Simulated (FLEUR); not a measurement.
# MnCO3 (Rhodochrosite): parallel and opposed starts

Wanted: the moments of MnCO3 (Rhodochrosite) and the energy of each order that was tried.

Calculated with FLEUR MaX-R8.1; PBE with U = 4 eV on Mn d; all-electron FLAPW, Dirac cores, scalar-relativistic bands.

### 1. The structure

The structure is trigonal, space group R-3c (No. 167). Conventional cell: a = 4.773 Å, b = 4.773 Å, c = 15.642 Å, α = 90.00°, β = 90.00°, γ = 120.00°. Nearest to Mn lie 6 O at 2.19 Å. Nearest to C lie 3 O at 1.29 Å. O has 1 C at 1.29 Å and 2 Mn at 2.19 Å nearest. Farther neighbours and most contacts between anions are not listed.

Coordinates:

```cif
data_structure
_symmetry_space_group_name_H-M 'R-3c:H'
_symmetry_Int_Tables_number 167
_cell_length_a 4.7730
_cell_length_b 4.7730
_cell_length_c 15.6420
_cell_angle_alpha 90.000
_cell_angle_beta 90.000
_cell_angle_gamma 120.000
_cell_volume 308.61
loop_
_atom_site_label
_atom_site_type_symbol
_atom_site_symmetry_multiplicity
_atom_site_Wyckoff_symbol
_atom_site_fract_x
_atom_site_fract_y
_atom_site_fract_z
_atom_site_occupancy
Mn1 Mn 6 b 0.00000 0.00000 0.00000 1
C1 C 6 a 0.00000 0.00000 0.25000 1
O1 O 18 e 0.26950 0.00000 0.25000 1
```

### 2. Order 1, typed as ferro ++

The parallel start comes first: it shows whether parallel moments hold. A Hubbard U acts on the open shell, since semilocal functionals spread its electrons too much.

inpgen writes inp.xml from crystal.txt; cutoffs, mixing, functional, smearing and local orbitals are then set in the file. The k list default-1 (kpts.xml, not shown) is a Γ-centred 6×6×6 mesh; where the ranks do not divide the number of points, some are split in two of half the weight.

inp.xml

```
<?xml version="1.0" encoding="UTF-8" standalone="no"?>
<fleurInput fleurInputVersion="0.39">
   <comment>
      MnCO3
   </comment>
   <calculationSetup>
      <cutoffs Kmax="4.4" Gmax="13.2" GmaxXC="13.2" numbands="0"/>
      <scfLoop itmax="120" minDistance="0.0001" maxIterBroyd="15" imix="Anderson" alpha="0.05" precondParam="0.0" spinf="2.0" sdNocoIR="T"/>
      <coreElectrons ctail="T" frcor="F" kcrel="0" coretail_lmax="0"/>
      <xcFunctional name="pbe" relativisticCorrections="F"/>
      <magnetism jspins="2"/>
      <soc l_soc="F" theta="0.0" phi="0.0" spav="F"/>
      <expertModes spex="0" secvar="F"/>
      <geometryOptimization l_f="F" forcealpha="1.0" forcemix="BFGS" epsdisp="0.00001" epsforce="0.00001"/>
      <ldaU l_linMix="F" mixParam="0.05" spinf="1.0"/>
   </calculationSetup>
   <cell>
      <bzIntegration valenceElectrons="74.0" mode="hist" fermiSmearingEnergy="0.00183747">
         <kPointListSelection listName="default-1"/>
         <xi:include xmlns:xi="http://www.w3.org/2001/XInclude" href="kpts.xml"> </xi:include>
      </bzIntegration>
      <xi:include xmlns:xi="http://www.w3.org/2001/XInclude" href="sym.xml"> </xi:include>
      <bulkLattice scale="1.0">
         <bravaisMatrix>
            <row-1>    4.5098313963201049     2.6037523706661934     9.8530320136644001</row-1>
            <row-2>   -4.5098313963201049     2.6037523706661934     9.8530320136644001</row-2>
            <row-3>    0.0000000000000000    -5.2075047413323867     9.8530320136644001</row-3>
         </bravaisMatrix>
      </bulkLattice>
   </cell>
   <atomSpecies>
      <species name="Manganese 4.501" element="Mn" atomicNumber="25">
         <mtSphere radius="2.8" gridPoints="925" logIncrement="0.013"/>
         <atomicCutoffs lmax="10" lnonsphr="8"/>
         <electronConfig flipSpins="F">
            <coreConfig>(1s1/2) (2s1/2) (2p1/2) (2p3/2)</coreConfig>
            <valenceConfig>(3s1/2) (3p1/2) (3p3/2) (4s1/2) (3d3/2) (3d5/2)</valenceConfig>
            <stateOccupation state="(3d3/2)" spinUp="1.7505" spinDown="0.2495"/>
            <stateOccupation state="(3d5/2)" spinUp="3.0" spinDown="0.0"/>
         </electronConfig>
         <energyParameters s="4" p="4" d="3" f="4"/>
         <ldaU l="2" U="4.0" J="0.0" l_amf="F"/>
         <lo type="SCLO" l="0" n="3" eDeriv="0"/>
         <lo type="SCLO" l="1" n="3" eDeriv="0"/>
      </species>
      <species name="Carbon (C)" element="C" atomicNumber="6">
         <mtSphere radius="1.19" gridPoints="395" logIncrement="0.025"/>
         <atomicCutoffs lmax="6" lnonsphr="4"/>
         <electronConfig flipSpins="F">
            <coreConfig>(1s1/2)</coreConfig>
            <valenceConfig>(2s1/2) (2p1/2) (2p3/2)</valenceConfig>
            <stateOccupation state="(2p1/2)" spinUp="0.333333" spinDown="0.333333"/>
            <stateOccupation state="(2p3/2)" spinUp="0.666667" spinDown="0.666667"/>
         </electronConfig>
         <energyParameters s="2" p="2" d="3" f="4"/>
      </species>
      <species name="Oxygen (O)" element="O" atomicNumber="8">
         <mtSphere radius="1.19" gridPoints="395" logIncrement="0.026"/>
         <atomicCutoffs lmax="6" lnonsphr="4"/>
         <electronConfig flipSpins="F">
            <coreConfig>(1s1/2)</coreConfig>
            <valenceConfig>(2s1/2) (2p1/2) (2p3/2)</valenceConfig>
            <stateOccupation state="(2p1/2)" spinUp="0.666667" spinDown="0.666667"/>
            <stateOccupation state="(2p3/2)" spinUp="1.333333" spinDown="1.333333"/>
         </electronConfig>
         <energyParameters s="2" p="2" d="3" f="4"/>
      </species>
   </atomSpecies>
   <atomGroups>
      <atomGroup species="Manganese 4.501">
         <relPos label="                   1">.0000000000 .0000000000 .0000000000</relPos>
         <relPos label="                   2">1.000/2.000 1.000/2.000 1.000/2.000</relPos>
         <force calculate="T" relaxXYZ="TTT"/>
      </atomGroup>
      <atomGroup species="Carbon (C)">
         <relPos label="                   3">1.000/4.000 1.000/4.000 1.000/4.000</relPos>
         <relPos label="                   4">-1.000/4.000 -1.000/4.000 -1.000/4.000</relPos>
         <force calculate="T" relaxXYZ="TTT"/>
      </atomGroup>
      <atomGroup species="Oxygen (O)">
         <relPos label="                   5">-.4805000000 -.0195000000 1.000/4.000</relPos>
         <relPos label="                   6">1.000/4.000 -.4805000000 -.0195000000</relPos>
         <relPos label="                   7">-.0195000000 1.000/4.000 -.4805000000</relPos>
         <relPos label="                   8">.4805000000 .0195000000 -1.000/4.000</relPos>
         <relPos label="                   9">-1.000/4.000 .4805000000 .0195000000</relPos>
         <relPos label="                  10">.0195000000 -1.000/4.000 .4805000000</relPos>
         <force calculate="T" relaxXYZ="TTT"/>
      </atomGroup>
   </atomGroups>
   <output dos="F" band="F" slice="F">
      <bandDOS minEnergy="-.5*Htr" maxEnergy="0.5*Htr" sigma="0.015" storeEVData="T"/>
      <plotting iplot="0" polar="F">
         <plot TwoD="T" vec1="  1.0  0.0  0.0" vec2="  0.0  1.0  0.0" vec3="  0.0  0.0  1.0" zero="  0.0  0.0  0.0" file="plot"/>
      </plotting>
      <moessbauerParams electricFieldGradient="F" isomerShift="F" coreHyperfine="F" valenceHyperfine="F"/>
   </output>
</fleurInput>
```

crystal.txt

```
MnCO3
&input film=F cartesian=F /
2.38649999998  1.37784641741  5.21400000000
-2.38649999998  1.37784641741  5.21400000000
0.00000000000  -2.75569283482  5.21400000000
1.8897261246
1.0 1.0 1.0

10
25 0.00000000000  0.00000000000  0.00000000000 : 4.501
25 0.50000000000  0.50000000000  0.50000000000 : 4.501
6 0.25000000000  0.25000000000  0.25000000000
6 0.75000000000  0.75000000000  0.75000000000
8 0.51950000000  0.98050000000  0.25000000000
8 0.25000000000  0.51950000000  0.98050000000
8 0.98050000000  0.25000000000  0.51950000000
8 0.48050000000  0.01950000000  0.75000000000
8 0.75000000000  0.48050000000  0.01950000000
8 0.01950000000  0.75000000000  0.48050000000

&kpt div1=6 div2=6 div3=6 gamma=T /
```

Command:

```console
> OMP_NUM_THREADS=1 inpgen -f crystal.txt > inpgen.log  # inp.xml is then edited as shown
> OMP_NUM_THREADS=1 mpirun -n 4 fleur_MPI > fleur.log
```

What it wrote:

```text
Welcome to FLEUR        (www.flapw.de)
      MaX-Release 8.1          (www.max-centre.eu)

 ========== k-point set info ==========
 Selected k-point list: default-1
 k-point list type: mesh
 6 x 6 x 6
 Number of k points: 32

 ------------Calculation Setup---------------------------
 Number of MPI-tasks      :            4
 Number of PE/node        :            4
 Number of OMP-threads    :            1
 k-points in parallel     :            4
 pe's per k-point         :            1
 No of k-point loops      :            8
 Eigenvalue solver        :       lapack
 Number of basis functions:         1079
 Approximate size of matrices (H+S) per k-point:         0.017 GB
 --------------------------------------------------------
 no density matrix found ... skipping LDA+U
Nuclear radius smaller than smallest radial mesh point for atom type 2 -- skipping its core isomer shift
 Reset of history
 Iteration:     1   Distance:      23.20832558 me/bohr^3
Nuclear radius smaller than smallest radial mesh point for atom type 2 -- skipping its core isomer shift
 Iteration:     2   Distance:      21.39269918 me/bohr^3
Nuclear radius smaller than smallest radial mesh point for atom type 2 -- skipping its core isomer shift
 Iteration:     3   Distance:      19.59545384 me/bohr^3
Nuclear radius smaller than smallest radial mesh point for atom type 2 -- skipping its core isomer shift
 Iteration:     4   Distance:      10.85244979 me/bohr^3
Nuclear radius smaller than smallest radial mesh point for atom type 2 -- skipping its core isomer shift
 Iteration:     5   Distance:       4.92259456 me/bohr^3
Nuclear radius smaller than smallest radial mesh point for atom type 2 -- skipping its core isomer shift
 Iteration:     6   Distance:       2.08945672 me/bohr^3
Nuclear radius smaller than smallest radial mesh point for atom type 2 -- skipping its core isomer shift
 Iteration:     7   Distance:       0.56845539 me/bohr^3
Nuclear radius smaller than smallest radial mesh point for atom type 2 -- skipping its core isomer shift
 Iteration:     8   Distance:       0.36413373 me/bohr^3
Nuclear radius smaller than smallest radial mesh point for atom type 2 -- skipping its core isomer shift
 Iteration:     9   Distance:       0.06089656 me/bohr^3
Nuclear radius smaller than smallest radial mesh point for atom type 2 -- skipping its core isomer shift
 Iteration:    10   Distance:       0.02869228 me/bohr^3
Nuclear radius smaller than smallest radial mesh point for atom type 2 -- skipping its core isomer shift
 Iteration:    11   Distance:       0.00593055 me/bohr^3
Nuclear radius smaller than smallest radial mesh point for atom type 2 -- skipping its core isomer shift
 Iteration:    12   Distance:       0.00467410 me/bohr^3
Nuclear radius smaller than smallest radial mesh point for atom type 2 -- skipping its core isomer shift
 Iteration:    13   Distance:       0.00321027 me/bohr^3
Nuclear radius smaller than smallest radial mesh point for atom type 2 -- skipping its core isomer shift
 Iteration:    14   Distance:       0.00071051 me/bohr^3
Nuclear radius smaller than smallest radial mesh point for atom type 2 -- skipping its core isomer shift
 Iteration:    15   Distance:       0.00071552 me/bohr^3
Nuclear radius smaller than smallest radial mesh point for atom type 2 -- skipping its core isomer shift
 Iteration:    16   Distance:       0.00007146 me/bohr^3

 ********************************************************************
 Run finished successfully
 Stop message:
   all done
 ********************************************************************

--- out.xml (last complete iteration) ---
<iteration numberForCurrentRun="   16" overallNumber="   16">
         [... left out ...]
         <bandgap value="3.6096541928" units="eV"/>
         <sumValenceSingleParticleEnergies value="3.3545771572" units="Htr"/>
         <FermiEnergy value="0.7091177641" units="Htr"/>
         <valenceDensity>
            <mtCharges spin="1">
               <mtCharge atomType="1" total="9.6668374" s="1.1992751" p="3.2812701" d="5.0414974" f="0.0862315"/>
               <mtCharge atomType="2" total="0.7869810" s="0.2469482" p="0.5068592" d="0.0285555" f="0.0035035"/>
               <mtCharge atomType="3" total="1.8608281" s="0.5702610" p="1.2845376" d="0.0052349" f="0.0006624"/>
            </mtCharges>
            <mtCharges spin="2">
               <mtCharge atomType="1" total="4.8867282" s="1.1645158" p="3.2507603" d="0.3258799" f="0.0862798"/>
               <mtCharge atomType="2" total="0.7724163" s="0.2447499" p="0.4951159" d="0.0279916" f="0.0034573"/>
               <mtCharge atomType="3" total="1.8331133" s="0.5647787" p="1.2630456" d="0.0045525" f="0.0006104"/>
            </mtCharges>
            <spinDependentCharge spin="1" total="42.0000000" interstitial="9.9273946" mtSpheres="32.0726054"/>
            <spinDependentCharge spin="2" total="32.0000000" interstitial="9.6830309" mtSpheres="22.3169691"/>
            <totalCharge value="74.0000000000"/>
         </valenceDensity>
         [... left out ...]
         <allElectronCharges>
            <spinDependentCharge spin="1" total="60.0000000" interstitial="9.9281203" mtSpheres="50.0718797"/>
            <spinDependentCharge spin="2" total="50.0000000" interstitial="9.6837559" mtSpheres="40.3162441"/>
            <totalCharge value="109.9999999898"/>
         </allElectronCharges>
         <magneticMomentsInMTSpheres units="muBohr">
            <globalMagMoment atomType="1" vec="0.00000   0.00000   4.78011"/>
            <localMagMoment atomType="1" vec="0.00000   0.00000   4.78011"/>
            <globalMagMoment atomType="2" vec="0.00000   0.00000   0.01456"/>
            <localMagMoment atomType="2" vec="0.00000   0.00000   0.01456"/>
            <globalMagMoment atomType="3" vec="0.00000   0.00000   0.02771"/>
            <localMagMoment atomType="3" vec="0.00000   0.00000   0.02771"/>
         </magneticMomentsInMTSpheres>
         <moessbauerParams unitsHFF="kG" unitsIS="e/bohr^3" unitsEFG="Htr/bohr^2">
         </moessbauerParams>
         <totalEnergy value="    -2844.7658489053" units="Htr">
            <sumOfEigenvalues value="    -1560.4747592622">
               <coreElectrons value="-1563.8293364194"/>
               <valenceElectrons value="3.3545771572"/>
            </sumOfEigenvalues>
            <densityCoulombPotentialIntegral value="-4215.5191801951"/>
            <densityEffectivePotentialIntegral value="-4431.3562592780"/>
            <chargeDenXCDenIntegral value="-166.8887311688"/>
            <FockExchangeEnergyValence value="0.0000000000"/>
            <FockExchangeEnergyCore value="0.0000000000"/>
            <atomTypeDependentContributions atomType="1">
               <electronNucleiInteractionDifferentMTs value="2768.6135652863"/>
               <MadelungTerm value="-23.4973187467"/>
            </atomTypeDependentContributions>
            <atomTypeDependentContributions atomType="2">
               <electronNucleiInteractionDifferentMTs value="80.6560619176"/>
               <MadelungTerm value="-12.2887999256"/>
            </atomTypeDependentContributions>
            <atomTypeDependentContributions atomType="3">
               <electronNucleiInteractionDifferentMTs value="502.6761816892"/>
               <MadelungTerm value="-54.0204867851"/>
            </atomTypeDependentContributions>
            <dftUCorrection value="-0.7533866959"/>
            <tkbTimesEntropy value="0.0000000000"/>
            <freeEnergy value="-2844.7658489053"/>
            <extrapolationTo0K value="-2844.7658489053"/>
         </totalEnergy>
         <ldaUDensityMatrix>
            <densityMatrixFor spin="1" atomType="1" uIndex="1" l="2" U="4.00000000" J="0.00000000">
               (+1.00122,+0.00000) (+0.00000,+0.00000) (+0.00000,+0.00000) (+0.02695,-0.01670) (+0.00000,+0.00000)
               (+0.00000,+0.00000) (+1.02829,+0.00000) (+0.00000,+0.00000) (+0.00000,+0.00000) (-0.02695,+0.01670)
               (+0.00000,+0.00000) (+0.00000,+0.00000) (+0.98248,+0.00000) (+0.00000,+0.00000) (+0.00000,+0.00000)
               (+0.02695,+0.01670) (+0.00000,+0.00000) (+0.00000,+0.00000) (+1.02829,+0.00000) (+0.00000,+0.00000)
               (+0.00000,+0.00000) (-0.02695,-0.01670) (+0.00000,+0.00000) (+0.00000,+0.00000) (+1.00122,+0.00000)
            </densityMatrixFor>
            <densityMatrixFor spin="2" atomType="1" uIndex="1" l="2" U="4.00000000" J="0.00000000">
               (+0.05386,+0.00000) (+0.00000,+0.00000) (+0.00000,+0.00000) (+0.04350,-0.02994) (+0.00000,+0.00000)
               (+0.00000,+0.00000) (+0.09661,+0.00000) (+0.00000,+0.00000) (+0.00000,+0.00000) (-0.04350,+0.02994)
               (+0.00000,+0.00000) (+0.00000,+0.00000) (+0.02495,+0.00000) (+0.00000,+0.00000) (+0.00000,+0.00000)
               (+0.04350,+0.02994) (+0.00000,+0.00000) (+0.00000,+0.00000) (+0.09661,+0.00000) (+0.00000,+0.00000)
               (+0.00000,+0.00000) (-0.04350,-0.02994) (+0.00000,+0.00000) (+0.00000,+0.00000) (+0.05386,+0.00000)
            </densityMatrixFor>
         </ldaUDensityMatrix>
         <ldaUDensityMatrixConvergence>
            <distance spin="1" distance="0.000000"/>
            <distance spin="2" distance="0.000001"/>
         </ldaUDensityMatrixConvergence>
         <densityConvergence units="me/bohr^3">
            <chargeDensity spin="1" distance="0.0000349202"/>
            <chargeDensity spin="2" distance="0.0000490210"/>
            <overallChargeDensity distance="0.0000714569"/>
            <spinDensity distance="0.0000462477"/>
         </densityConvergence>
      </iteration>
```

Elapsed: 91 s, on 4 MPI ranks of Intel Xeon 6975P-C (Granite Rapids), shared host; peak memory 0.54 GiB; 6 min of CPU time.

Spin moment in the muffin-tin sphere by atom:

```tsv
atom	spin moment in the muffin-tin sphere (μB)
Mn1	4.78
Mn2	4.78
C3	0.01
C4	0.01
O5	0.03
O6	0.03
O7	0.03
O8	0.03
O9	0.03
O10	0.03
```

This step gave:

| Property | Result |
| --- | --- |
| free energy | -77410.0223 eV |
| program's band gap on this mesh (in a metal only a level spacing) | 3.610 eV |
| magnetization | 10 μB |
| final state | ferromagnetic |

After 16 cycles the largest moment stands at 4.78 μB.

[end of part 1 of 2]

[Logs and program files are shortened in this print: banners, set-up blocks, solver, clock and traceback lines can be left out without a mark of their own.]

[Logs are printed without paths, hosts, clocks, repeated set-up lines and the standing remarks that a program may print on its own settings, such as how far it seeks lower states.]

[Hosts, paths, dates, database ids (printed as entryN), source tags and the programs' standing remarks are cut or masked in the printed files.]

[Where a cell is said to come from a database of computed structures, the database is the Materials Project.]
